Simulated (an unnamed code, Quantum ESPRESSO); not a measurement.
## Lattice dynamics of BN (P6_3/mmc) in two programs

Wanted: phonon bands, density of states and zone-centre response of BN (P6_3/mmc).

Method: DFT LDA, scalar-relativistic, plane waves, PseudoDojo norm-conserving pseudopotentials, in Quantum ESPRESSO 7.5.

The database entry behind the starting cell differs from later determinations by our own check (about 0.3 % short, minor phase), so it need not match the best structure at ambient conditions.

### 1. The starting structure

It takes space group P6_3/mmc (No. 194, hexagonal). Conventional cell: a = 2.498 Å, b = 2.498 Å, c = 6.636 Å, α = 90.00°, β = 90.00°, γ = 120.00°. Nearest to B lie 3 N at 1.44 Å. N has 3 B at 1.44 Å nearest. Farther neighbours and most contacts between anions are not listed.

### 2. A probe with smearing

A cheap run with smearing and empty bands tells whether the crystal has a gap, which decides between fixed occupations and smearing later on.

Contents of probe.in:

```
&CONTROL
  calculation = 'scf'
  prefix      = 'x'
  outdir      = './tmp'
  pseudo_dir  = './pseudo'
  tprnfor     = .true.
  tstress     = .true.
  verbosity   = 'high'
/
&SYSTEM
  ibrav       = 4
  celldm(1)   = 4.72098939
  celldm(3)   = 2.65614993
  nat         = 4
  ntyp        = 2
  ecutwfc     = 72.0
  occupations = 'smearing'
  smearing    = 'gaussian'
  degauss     = 0.01
/
&ELECTRONS
  conv_thr         = 1.0d-07
  mixing_beta      = 0.7
  electron_maxstep = 100
/
ATOMIC_SPECIES
 B      10.8100  B.upf
 N      14.0070  N.upf
ATOMIC_POSITIONS crystal
 B      0.333333330   0.666666670   0.250000000
 B      0.666666670   0.333333330   0.750000000
 N      0.333333330   0.666666670   0.750000000
 N      0.666666670   0.333333330   0.250000000
K_POINTS automatic
 9 9 4 0 0 0
```

Launch:

```
$ OMP_NUM_THREADS=1 mpirun -n 4 pw.x -nk 4 -in probe.in > probe.out
```

The runs that follow: relaxing the cell and atoms; self-consistent run for the response; linear response on the mesh; fourier transform to real space; dispersion; density of states; zone-centre analysis; sum rules set otherwise: a sum rule for molecules or wires on a crystal; the LO-TO splitting (1 0 0); the LO-TO splitting (0 0 1); modes along a direction of q (1 1 1); the dispersion under another sum rule (asr crystal); cross-check with the unnamed code; the two compared: QE PseudoDojo and the unnamed code, PseudoDojo. Settings of the main run: cutoff 72 Ry, 9×9×4 k-mesh, fixed occupations, response threshold 1.00e-18, field response on, 3×3×1 q-mesh.

Before running: what should come out for the highest optical zone-centre mode; highest mode moved by the LO-TO term; mean high-frequency dielectric constant; and largest difference from the unnamed code, PseudoDojo?

BN (P6_3/mmc) is dynamically stable on the 3×3×1 mesh; its spectrum reaches 1620 cm⁻¹. At the LDA level the optical modes of BN (P6_3/mmc) at the zone centre (no LO-TO term) run from 53 to 1388 cm⁻¹. Along axes with an odd number of divisions the mesh misses the zone-boundary points at one half, where instabilities often lie; those are only interpolated.

- volume per atom: 8.60 Å³
- gap on the k-mesh: 4.24 eV
- highest optical zone-centre mode (no LO-TO term): 1388 cm⁻¹
- lowest optical zone-centre mode: 53.1 cm⁻¹
- highest mode moved by the LO-TO term: 1620 cm⁻¹
- mean high-frequency dielectric constant: 4.22
- largest Born charge in size (third of the trace): 2.08 e
- mean static dielectric constant: 5.60
- lowest mode on the q mesh (acoustic ones at the zone centre apart): 53.1 cm⁻¹
- imaginary modes on the q mesh: none
- largest difference from the unnamed code, PseudoDojo: 0.21 cm⁻¹

Along the directions run, the highest mode that the macroscopic field moves lies at 1620 cm⁻¹. Lattice motion raises the mean dielectric constant from 4.220 to 5.598. The imaginary part of the path lies between the solved wavevectors, so it may come from the interpolation. Of the 9 optical modes, 4 are Raman active alone, 2 are silent and 3 are infrared active alone; inversion symmetry keeps the two sets apart. QE PseudoDojo and the unnamed code, PseudoDojo agree to 0.21 cm⁻¹ (0.01 % of the highest mode compared) on all solved modes but the acoustic ones at Γ, without the LO-TO term. Their interpolated bands part by up to 272 cm⁻¹. These are harmonic frequencies at zero temperature: anharmonic shifts and linewidths and thermal expansion are left out. The relaxation ran at 72 Ry, under the 84 Ry recommended for these files; the stress of so short a basis can leave the cell about one per cent too small. The unnamed code warns that the cutoff lies 14 % under the one recommended for these files; agreement at one cutoff is not convergence. The q mesh stands for a supercell only 6.4 Å across, so branches between the solved wavevectors are rough.

Wall times in the study that this comes from, which may hold more runs than are used here (LDA, BN, 4 atoms, k-mesh 9×9×4), on shared hosts:

| program | run | cutoff | q-mesh | hardware | runs | wall time |
| --- | --- | --- | --- | --- | --- | --- |
| unnamed code | DFPT phonons | 979.6 eV | 3×3×1 | 4 threads of Intel Xeon Platinum 8175M at 2.50GHz (Skylake/Cascade Lake) | 1 | 76 s |

Each time is that of one step. Some steps read the files of earlier runs, which need not all be listed here.

[Host names and launcher messages were left out of these logs when they were recorded.]

[Logs are printed without paths, hosts, clocks, repeated set-up lines and the standing remarks that a program may print on its own settings, such as how far it seeks lower states.]

[Hosts, paths, dates, database ids (printed as entryN), source tags and the programs' standing remarks are cut or masked in the printed files.]
